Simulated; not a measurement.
In doubt: one-shot GW on d or f shells is unsure, so the values of those runs are not to be relied on.

A series of runs on Cs2AgSbBr6 (Fm-3m).

```
Cs Ag Sb Br
1.0
     0.00000    5.68925    5.68925
     5.68925    0.00000    5.68925
     5.68925    5.68925    0.00000
Cs Ag Sb Br
2 1 1 6
Cartesian
  8.5339 8.5339 8.5339
  2.8446 2.8446 2.8446
  5.6893 5.6893 5.6893
  0.0000 0.0000 0.0000
  2.8269 5.6893 5.6893
  5.6893 5.6893 2.8269
  8.5516 5.6893 5.6893
  5.6893 2.8269 5.6893
  5.6893 8.5516 5.6893
  5.6893 5.6893 8.5516
```

The cell and positions are those that the Materials Project relaxed with its own functionals (PBE, PBE+U or r2SCAN), kept fixed. Spin-orbit coupling is left out unless a run names it.

G0W0 on r2SCAN, 4×4×4 mesh, hard PAW files, bands and screening cutoff raised together. Program: an electronic-structure code.

```tsv
run	1000 / bands	G0W0 gap (eV)
5322 bands, 340 eV	0.1879	2.083
2997 bands, 230 eV	0.3337	2.036
794 bands, 90 eV	1.259	1.884
```

**Question.** Fit the values against 1000 / bands by a straight line and predict the withheld run, 1616 bands, 150 eV (1000 / bands = 0.6188). How good is the prediction?

Least squares: the means are x = 0.5937 and y = 2.001 eV; Σ(x − x̄)(y − ȳ) = -0.1203 and Σ(x − x̄)² = 0.6755, so the slope is -0.178.

G0W0: 2.107 −0.1780 x eV, with an r.m.s. residual of 0.009 eV. It predicts 1.997 eV; the run gave 1.973 eV, a miss of −0.024 eV, 12 % of the range of the series.

With all rows in place the slope between neighbours lies between -0.3211 and -0.1389, so the series is no line and its intercept is not to be trusted; the two rows nearest to it give 2.144 eV.

Limits: not at the basis limit; d shell near the gap, gap tends to lie low; no spin-orbit coupling.

[Paths, hosts, dates, memory and timing lines, banners, echoed tables and standing remarks are left out of the program output.]

Wall times in the study that this comes from, which may hold more runs than are used here (G0W0, r2SCAN, Cs2AgSbBr6, 10 atoms, k-mesh 4×4×4, cutoff 680 eV, contour deformation), all on 1 × NVIDIA GB200 (shared by up to 2 runs) with 16 threads of Arm Neoverse V2, shared host:

| empty bands | screening cutoff | wall time |
| --- | --- | --- |
| 714 | 90 eV | 41 s |
| 1536 | 150 eV | 1.8 min |
| 2917 | 230 eV | 4.1 min |
| 5242 | 340 eV | 15 min |

[Logs are printed without paths, hosts, clocks, repeated set-up lines and the standing remarks that a program may print on its own settings, such as how far it seeks lower states.]

[Runs of the session that timed out or met a known fault of the program may be left out.]

[Cells called generated may have been cut or substituted from an entry of the Crystallography Open Database or the Materials Project.]

[Hosts, paths, dates, database ids (printed as entryN), source tags and the programs' standing remarks are cut or masked in the printed files.]
